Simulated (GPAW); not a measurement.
# Bands by layer and vacuum level of monolayer ZrHCl, part 2 of 6

Wanted: the bands by layer, the work function or ionisation potential, and valence spectra of monolayer ZrHCl.

GPAW 26.7.0; DFT, LDA, PAW datasets of GPAW, plane waves, scalar-relativistic.

So far: The structure; The crystal that the slab is cut from.

### 3. Relaxing the atoms

System of this step: ZrHCl. The cell holds 6 atoms: 2 Cl, 2 Zr and 2 H. Its edges and angles: a = 3.359 Å, b = 3.359 Å, c = 21.514 Å, α = 90.0°, β = 90.0°, γ = 120.0°. It derives from ZrHCl. How the cell was made: sheets cut from a layered crystal; 1 sheet. Regions: L1, 1 atom (1 Cl); L2, 1 atom (1 Zr); L3, 1 atom (1 H); mid, 1 atom (1 H); rest, 2 atoms (1 Zr and 1 Cl). Vacuum lies along c.

Levels and vacuum steps follow bond lengths, so the atoms are relaxed first.

run.py reads:

```python
import json
import numpy as np
from ase import Atoms
from ase.parallel import paropen
from gpaw import GPAW, PW, FermiDirac, Mixer, MixerDif, setup_paths
from ase.constraints import FixAtoms
from ase.optimize import BFGS

atoms = Atoms(['Cl', 'Zr', 'H', 'H', 'Zr', 'Cl'],
              cell=[[3.359189, 0.0, 0.0], [-1.679594, 2.909143, 0.0], [0.0, 0.0, 21.514014]],
              scaled_positions=[[0.666667, 0.333333, 0.65139], [0.333333, 0.666667, 0.569297], [0.666667, 0.333333, 0.526065], [0.333333, 0.666667, 0.473935], [0.666667, 0.333333, 0.430703], [0.333333, 0.666667, 0.34861]],
              pbc=(True, True, True))
params = dict(mode=PW(500),
              xc='LDA',
              kpts={'size': (12, 12, 1), 'gamma': True},
              occupations=FermiDirac(0.05),
              nbands=-8,
              maxiter=200,
              txt='gs.txt',
              mixer=Mixer(0.05, 8, 80))
atoms.calc = calc = GPAW(**params)
opt = BFGS(atoms, trajectory='relax.traj', logfile='relax.log')
done = opt.run(fmax=0.03, steps=45)
atoms.get_potential_energy()
ef = calc.get_fermi_level()
nk, ns = len(calc.get_ibz_k_points()), calc.get_number_of_spins()
out = dict(free=atoms.get_potential_energy(force_consistent=True), ef=ef, nel=calc.get_number_of_electrons(), cell=atoms.cell[:], frac=atoms.get_scaled_positions(wrap=False),
           eig=[[calc.get_eigenvalues(k, s) for k in range(nk)] for s in range(ns)], forces=atoms.get_forces(apply_constraint=False), done=bool(done))
out['v'] = calc.get_electrostatic_potential().mean(axis=(0, 1))
with paropen('out.json', 'w') as f:
    json.dump(out, f, default=lambda a: a.tolist())
```

Started as:

```console
> OMP_NUM_THREADS=1 mpirun -n 4 gpaw python run.py > run.log
```

Numbers of over 12 decimals in the logs are rounded to 6 here.

Output:

```text
__  _  _
 | _ |_)|_||  |
 |__||  | ||/\| - 26.7.0

units:  Angstrom and eV
cores:  4
OpenMP: True

Versions:

Paths:

Git-hashes:

OMP_NUM_THREADS: 1

Environment variables:
  GPAW_CPUPY:          False
  GPAW_DEBUG:          False
  GPAW_MPI_BACKEND:    cgpaw
  GPAW_MPI_OPTIONS:    None
  GPAW_NO_C_EXTENSION: False
  GPAW_NO_GPU_MPI:     False
  GPAW_TRACE:          False
  GPAW_USE_GPUS:       False

Input parameters:
  mode=PW(ecut=500.0),
  kpts=MonkhorstPack(size=(12, 12, 1), gamma=True),
  maxiter=200,
  mixer=Pulay(name='pulay', nmaxold=8, beta=0.05, weight=80, sigma=0.015, g_ss=None),
  nbands=-8,
  occupations=Occupations(name='fermi-dirac', width=0.05, fixmagmom=False),
  xc=XC(name='LDA')

Diagonalizing LCAO Hamiltonian
Converting LCAO to pw mode

           Cl

        Zr

        H  H

           Zr

        Cl

Atoms  # Å, Bohr magnetons
|   | symbol |         x |        y |         z |    initial magnetic moments |
|---|--------|-----------|----------|-----------|-----------------------------|
| 0 |     Cl |  1.679596 | 0.969713 | 14.014014 | ( 0.0000,  0.0000,  0.0000) |
| 1 |     Zr | -0.000001 | 1.939430 | 12.247864 | ( 0.0000,  0.0000,  0.0000) |
| 2 |      H |  1.679596 | 0.969713 | 11.317770 | ( 0.0000,  0.0000,  0.0000) |
| 3 |      H | -0.000001 | 1.939430 | 10.196244 | ( 0.0000,  0.0000,  0.0000) |
| 4 |     Zr |  1.679596 | 0.969713 |  9.266150 | ( 0.0000,  0.0000,  0.0000) |
| 5 |     Cl | -0.000001 | 1.939430 |  7.500000 | ( 0.0000,  0.0000,  0.0000) |

Unit cell  # Å
| periodic |         x |        y |         z |   lengths |     angles |
|----------|-----------|----------|-----------|-----------|------------|
|      yes |  3.359189 | 0.000000 |  0.000000 |  3.359189 |  90.000000 |
|      yes | -1.679594 | 2.909143 |  0.000000 |  3.359189 |  90.000000 |
|      yes |  0.000000 | 0.000000 | 21.514014 | 21.514014 | 119.999993 |

Number of symmetries: 2
Symmetry operations  # r_c * U_cc + t_c -> r_c
|   | kind |            matrix            |
|---|------|------------------------------|
| 0 |  E   |  1, 0, 0,  0, 1, 0,  0, 0, 1 |
| 1 |  i   | -1, 0, 0,  0,-1, 0,  0, 0,-1 |

BZ-sampling:
  Number of BZ points: 144
  Number of IBZ points: 74

  Monkhorst-Pack size: [12, 12, 1]
  Monkhorst-Pack shift: [0.041667, 0.041667, 0.0]

K-points  # in reciprocal-cell coordinates
|     |                                coordinates |     weight |
|-----|--------------------------------------------|------------|
|   0 | ( -0.00000000,  -0.00000000,   0.00000000) | 0.00694444 |
|   1 | ( -0.00000000,   0.08333333,   0.00000000) | 0.01388889 |
|   2 | ( -0.00000000,   0.16666667,   0.00000000) | 0.01388889 |
|   3 | ( -0.00000000,   0.25000000,   0.00000000) | 0.01388889 |
|   4 | ( -0.00000000,   0.33333333,   0.00000000) | 0.01388889 |
|   5 | ( -0.00000000,   0.41666667,   0.00000000) | 0.01388889 |
|   6 | ( -0.00000000,   0.50000000,   0.00000000) | 0.00694444 |
|   7 | (  0.08333333,  -0.41666667,   0.00000000) | 0.01388889 |
|   8 | (  0.08333333,  -0.33333333,   0.00000000) | 0.01388889 |
|   9 | (  0.08333333,  -0.25000000,   0.00000000) | 0.01388889 |
| ... |                                            |            |
|  73 | (  0.50000000,   0.50000000,   0.00000000) | 0.00694444 |

Plane wave coefficients: 5388
Cutoff: 500.0 eV

Spin-components: 1 (collinear spins)
Bands:           28
Projectors:      28
Spin-degeneracy: 2
Datatype:        complex128

  Storage: CPU
  Wave functions: 175_274_624 bytes (43_818_656 per core)
  Projectors: 181_534_432 bytes (45_383_608 per core)

Parallelization:
  kpt:    4
  domain: 1
  band:   1

Density:
  Valence electrons: 40.0
  Components: 1
  Grid points: [ 18  18 112]
  Charge: 0.0  # |e|

Potential:
  Grid points: [ 18  18 112]

species:
  Cl:
    name:    Chlorine
    Z:       17.0
    valence: 7
    core:    10
    charge:  0.0  # [|e|]
    file:    Cl.LDA.gz
    compensation charges:
      type: gauss
      rc: 0.25  # [Å]
      lmax: 2
    cutoffs:
      filter: 1.40  # [Å]
      core: 1.49  # [Å]
    projectors
    | kind |    occ | energy [eV] | rcut [Å] |
    |------|--------|-------------|----------|
    |   3s |  2.000 |     -20.688 |    0.794 |
    |   3p |  5.000 |      -8.701 |    0.794 |
    |    s |        |       6.523 |    0.794 |
    |    p |        |      18.511 |    0.794 |
    |    d |        |       0.000 |    0.794 |

    Using partial waves for Cl as LCAO basis

  Zr:
    name:    Zirconium
    Z:       40.0
    valence: 12
    core:    28
    charge:  0.0  # [|e|]
    file:    Zr.LDA.gz
    compensation charges:
      type: gauss
      rc: 0.40  # [Å]
      lmax: 2
    cutoffs:
      filter: 2.39  # [Å]
      core: 1.59  # [Å]
    projectors
    | kind |    occ | energy [eV] | rcut [Å] |
    |------|--------|-------------|----------|
    |   4s |  2.000 |     -54.491 |    1.323 |
    |   5s |  2.000 |      -4.587 |    1.323 |
    |   4p |  6.000 |     -32.510 |    1.334 |
    |   5p |  0.000 |      -1.548 |    1.334 |
    |   4d |  2.000 |      -3.736 |    1.244 |
    |    d |        |      23.475 |    1.244 |

    Using partial waves for Zr as LCAO basis

  H:
    name:    Hydrogen
    Z:       1.0
    valence: 1
    core:    0
    charge:  0.0  # [|e|]
    file:    H.LDA.gz
    compensation charges:
      type: gauss
      rc: 0.15  # [Å]
      lmax: 2
    cutoffs:
      filter: 0.85  # [Å]
      core: 0.53  # [Å]
    projectors
    | kind |    occ | energy [eV] | rcut [Å] |
    |------|--------|-------------|----------|
    |   1s |  1.000 |      -6.353 |    0.476 |
    |    s |        |      20.858 |    0.476 |
    |    p |        |       0.000 |    0.476 |

    Using partial waves for H as LCAO basis

Reference energy: -220635.642574  # eV

eigensolver:
  PPCG
  Converge bands: occupied
  niter=2

density mixing:
  Pulay-Mixer
  Linear mixing parameters: 0.05
  Old densities: 8
  Fourier metric: weight=80, sigma=0.015

occupation numbers:
  Fermi-Dirac:
    width: 0.0500  # eV

poisson solver:
  ecut: 4000.0  # eV

xc functional:
  name: None

Initialization done in: 2.944 s

convergence criteria:
- Maximum [total energy] change in last 3 cyles: 0.0005 eV / valence electron
- Maximum integral of absolute [dens]ity change: 0.0001 electrons / valence electron
- Maximum integral of absolute [eigenst]ate change: 4e-08 eV^2 / valence electron
maximum number of iterations: 200

SCF iterations
|iter     |     time |      energy | eigst |  dens |
|---------|----------|-------------|-------|-------|
|iter:   1|       0s |  -36.207422 | +0.25 |       |
[...]
|        ... |               |           |
[...]
No gap
No difference between direct/indirect transitions

Forces  # eV/Ang
|        x |        y |        z |
|----------|----------|----------|
[...]
Force computation time: 0.449  # s

           Cl

        Zr

        H  H

           Zr

        Cl

Atoms  # Å, Bohr magnetons
|   | symbol |        x |        y |         z |    initial magnetic moments |
|---|--------|----------|----------|-----------|-----------------------------|
| 0 |     Cl | 1.679594 | 0.969715 | 13.876417 | ( 0.0000,  0.0000,  0.0000) |
| 1 |     Zr | 0.000002 | 1.939428 | 12.187623 | ( 0.0000,  0.0000,  0.0000) |
| 2 |      H | 1.679595 | 0.969714 | 11.322526 | ( 0.0000,  0.0000,  0.0000) |
| 3 |      H | 0.000000 | 1.939429 | 10.191488 | ( 0.0000,  0.0000,  0.0000) |
| 4 |     Zr | 1.679593 | 0.969715 |  9.326391 | ( 0.0000,  0.0000,  0.0000) |
| 5 |     Cl | 0.000001 | 1.939428 |  7.637597 | ( 0.0000,  0.0000,  0.0000) |

Unit cell  # Å
| periodic |         x |        y |         z |   lengths |     angles |
|----------|-----------|----------|-----------|-----------|------------|
|      yes |  3.359189 | 0.000000 |  0.000000 |  3.359189 |  90.000000 |
|      yes | -1.679594 | 2.909143 |  0.000000 |  3.359189 |  90.000000 |
|      yes |  0.000000 | 0.000000 | 21.514014 | 21.514014 | 119.999993 |

Initialization done in: 0.743 s

convergence criteria:
- Maximum [total energy] change in last 3 cyles: 0.0005 eV / valence electron
- Maximum integral of absolute [dens]ity change: 0.0001 electrons / valence electron
- Maximum integral of absolute [eigenst]ate change: 4e-08 eV^2 / valence electron
maximum number of iterations: 200

SCF iterations
|iter     |     time |      energy | eigst |  dens |
|---------|----------|-------------|-------|-------|
|iter:   1|     248s |  -35.419279 | -0.53 |       |
|iter:   2|     253s |  -35.180619 | -1.84 | -1.63 |
|iter:   3|     258s |  -34.842260 | -1.21 | -1.75 |
|iter:   4|     264s |  -34.844142 | -2.68 | -2.03 |
[...]
|iter:   7|     279s |  -34.978607 | -1.52 | -1.99 |
|iter:   8|     285s |  -34.987808 | -3.07 | -1.68 |
|iter:   9|     290s |  -35.040510 | -2.95 | -1.67 |
|iter:  10|     295s |  -35.010339 | -3.88 | -1.64 |
|iter:  11|     301s |  -34.962877 | -3.20 | -1.66 |
|iter:  12|     306s |  -34.821489 | -2.19 | -1.71 |
|iter:  13|     311s |  -34.786382 | -2.47 | -1.93 |
|iter:  14|     316s |  -34.781618 | -3.41 | -1.93 |
[...]
|iter:  16|     327s |  -34.744068 | -2.26 | -1.89 |
|iter:  17|     332s |  -34.743647 | -3.92 | -2.76 |
[...]
|iter:  23|     363s |  -34.743457c| -6.89 | -3.85 |
|iter:  24|     368s |  -34.743455c| -7.90c| -3.89 |
|iter:  25|     370s |  -34.743454c| -7.66c| -3.97 |
|iter:  26|     376s |  -34.743451c| -7.82c| -4.05c|

Converged in 26 steps
SCF loop duration: 132.908 s (5.112 s/step)
Energy contributions relative to reference atoms: (reference = -220635.642574)

Energy contributions:
  Kinetic:          20.549188
  Coulomb:         -22.878264
  Zero:              0.665886
  External:          0.000000
  Xc:              -33.072417
  Entropy:          -0.015691
  Spinorbit:         0.000000
  ----------------------------
  Free energy:     -34.751297
  Extrapolated:    -34.743451

dipole moment: (0.000032, 0.000056, 0.000411)  # |e|*Ang

Fermi level: 1.111
Eigenvalues  # (at kpt = [-0.000, -0.000, 0.000])
| band index |      eig [eV] | occ [0-2] |
|------------|---------------|-----------|
[...]
|        ... |               |           |
[...]
No gap
No difference between direct/indirect transitions

Forces  # eV/Ang
|        x |        y |        z |
|----------|----------|----------|
[...]
|  0.00001 | -0.00001 | -0.08407 |  # Zr   4
| -0.00001 |  0.00001 | -0.04746 |  # Cl   5

Force computation time: 0.441  # s

           Cl

        Zr

        H  H

           Zr

        Cl

Atoms  # Å, Bohr magnetons
|   | symbol |        x |        y |         z |    initial magnetic moments |
|---|--------|----------|----------|-----------|-----------------------------|
| 0 |     Cl | 1.679594 | 0.969715 | 13.894139 | ( 0.0000,  0.0000,  0.0000) |
| 1 |     Zr | 0.000001 | 1.939428 | 12.200927 | ( 0.0000,  0.0000,  0.0000) |
| 2 |      H | 1.679595 | 0.969714 | 11.322189 | ( 0.0000,  0.0000,  0.0000) |
| 3 |      H | 0.000000 | 1.939429 | 10.191825 | ( 0.0000,  0.0000,  0.0000) |
| 4 |     Zr | 1.679594 | 0.969715 |  9.313087 | ( 0.0000,  0.0000,  0.0000) |
| 5 |     Cl | 0.000001 | 1.939428 |  7.619875 | ( 0.0000,  0.0000,  0.0000) |

Unit cell  # Å
| periodic |         x |        y |         z |   lengths |     angles |
|----------|-----------|----------|-----------|-----------|------------|
|      yes |  3.359189 | 0.000000 |  0.000000 |  3.359189 |  90.000000 |
|      yes | -1.679594 | 2.909143 |  0.000000 |  3.359189 |  90.000000 |
|      yes |  0.000000 | 0.000000 | 21.514014 | 21.514014 | 119.999993 |

Initialization done in: 0.738 s

convergence criteria:
- Maximum [total energy] change in last 3 cyles: 0.0005 eV / valence electron
- Maximum integral of absolute [dens]ity change: 0.0001 electrons / valence electron
- Maximum integral of absolute [eigenst]ate change: 4e-08 eV^2 / valence electron
maximum number of iterations: 200

SCF iterations
|iter     |     time |      energy | eigst |  dens |
|---------|----------|-------------|-------|-------|
|iter:   1|     382s |  -34.771583 | -1.88 |       |
|iter:   2|     387s |  -34.763201 | -3.37 | -2.35 |
|iter:   3|     392s |  -34.750159 | -2.73 | -2.44 |
|iter:   4|     397s |  -34.749433c| -3.87 | -2.68 |
|iter:   5|     402s |  -34.745935c| -3.47 | -2.83 |
|iter:   6|     408s |  -34.745936c| -5.09 | -2.94 |
|iter:   7|     413s |  -34.745560c| -4.26 | -2.95 |
|iter:   8|     418s |  -34.745463c| -4.51 | -3.28 |
|iter:   9|     423s |  -34.745431c| -5.53 | -3.45 |
|iter:  10|     428s |  -34.745418c| -5.69 | -3.71 |
|iter:  11|     434s |  -34.745419c| -6.95 | -4.32c|
|iter:  12|     439s |  -34.745421c| -7.75c| -4.47c|

Converged in 12 steps
SCF loop duration: 62.022 s (5.168 s/step)
Energy contributions relative to reference atoms: (reference = -220635.642574)

Energy contributions:
  Kinetic:          19.344377
  Coulomb:         -21.947856
  Zero:              0.666208
  External:          0.000000
  Xc:              -32.800554
  Entropy:          -0.015192
  Spinorbit:         0.000000
  ----------------------------
  Free energy:     -34.753017
  Extrapolated:    -34.745421

dipole moment: (0.000022, 0.000038, 0.000281)  # |e|*Ang

Fermi level: 1.110
Eigenvalues  # (at kpt = [-0.000, -0.000, 0.000])
| band index |      eig [eV] | occ [0-2] |
|------------|---------------|-----------|
[...]
|        ... |               |           |
[...]
|         20 |         1.216 |     0.213 |
|         21 |         1.605 |     0.000 |
|         22 |         1.605 |     0.000 |
|         23 |         3.258 |     0.000 |
|         24 |         3.258 |     0.000 |
|         25 |         3.407 |     0.000 |
|         26 |         3.407 |     0.000 |
|         27 |         3.857 |     0.000 |

No gap
No difference between direct/indirect transitions

Forces  # eV/Ang
|        x |        y |        z |
|----------|----------|----------|
|  0.00001 | -0.00000 | -0.00153 |  # Cl   0
| -0.00001 |  0.00000 | -0.00821 |  # Zr   1
|  0.00000 | -0.00000 | -0.01830 |  # H    2
| -0.00000 |  0.00000 |  0.01830 |  # H    3
|  0.00001 | -0.00000 |  0.00821 |  # Zr   4
| -0.00001 |  0.00000 |  0.00153 |  # Cl   5

Force computation time: 0.438  # s

timing:  # [seconds]
  Total:  447.058  # ━━━━━━━━━━━━━━━━━━━━━━━━━━━━━━━━━━━━━━━━━━━━━━━━━━━━━━━━
  Init:     2.518  # ╸
  SCF:    437.625  # ━━━━━━━━━━━━━━━━━━━━━━━━━━━━━━━━━━━━━━━━━━━━━━━━━━━━━━━
  Forces:   2.644  # ╸
  Move:     3.681  # ╸

Max RSS: 284.918  # MiB
```

Run time: 7.5 min. Hardware: 4 MPI ranks of Arm Neoverse V1, shared host; 30 min of CPU time.

Step by step:

```csv
step,energy less that of the first step (eV),largest force (eV/Å)
1,0.0000,0.6496
2,-0.0121,0.5606
3,-0.0444,0.4617
4,-0.0499,0.4273
5,-0.0726,0.0841
6,-0.0746,0.0183
```

The atoms that moved most (Å):

```csv
atom,dx,dy,dz,length
Cl1,0.000,0.000,-0.120,0.120
Cl6,0.000,0.000,0.120,0.120
Zr5,0.000,0.000,0.047,0.047
Zr2,0.000,0.000,-0.047,0.047
```

The relaxed structure:

```xyz
6
Lattice="3.3592 0.0000 0.0000 -1.6796 2.9091 0.0000 0.0000 0.0000 21.5140" Properties=species:S:1:pos:R:3
Cl    1.6796    0.9697   13.8941
Zr    0.0000    1.9394   12.2009
H     1.6796    0.9697   11.3222
H     0.0000    1.9394   10.1918
Zr    1.6796    0.9697    9.3131
Cl    0.0000    1.9394    7.6199
```

Numbers from this step:

| Property | Result |
| --- | --- |
| free energy | -34.75 eV |
| Fermi energy | 1.110 eV |
| work function, upper face | 4.032 eV |
| work function, lower face | 4.032 eV |

The relaxation ends 12 meV an atom lower, with a reported largest force of 0.018 eV/Å.

(Continued in part 3 of 6.)

[Logs are printed without paths, hosts, clocks, repeated set-up lines and the standing remarks that a program may print on its own settings, such as how far it seeks lower states.]

[Hosts, paths, dates, database ids (printed as entryN), source tags and the programs' standing remarks are cut or masked in the printed files.]

[Maps of the electrostatic potential energy from the unnamed code leave out the sawtooth potential of an applied field or a dipole correction, so their vacuum need not be flat; work functions include it.]
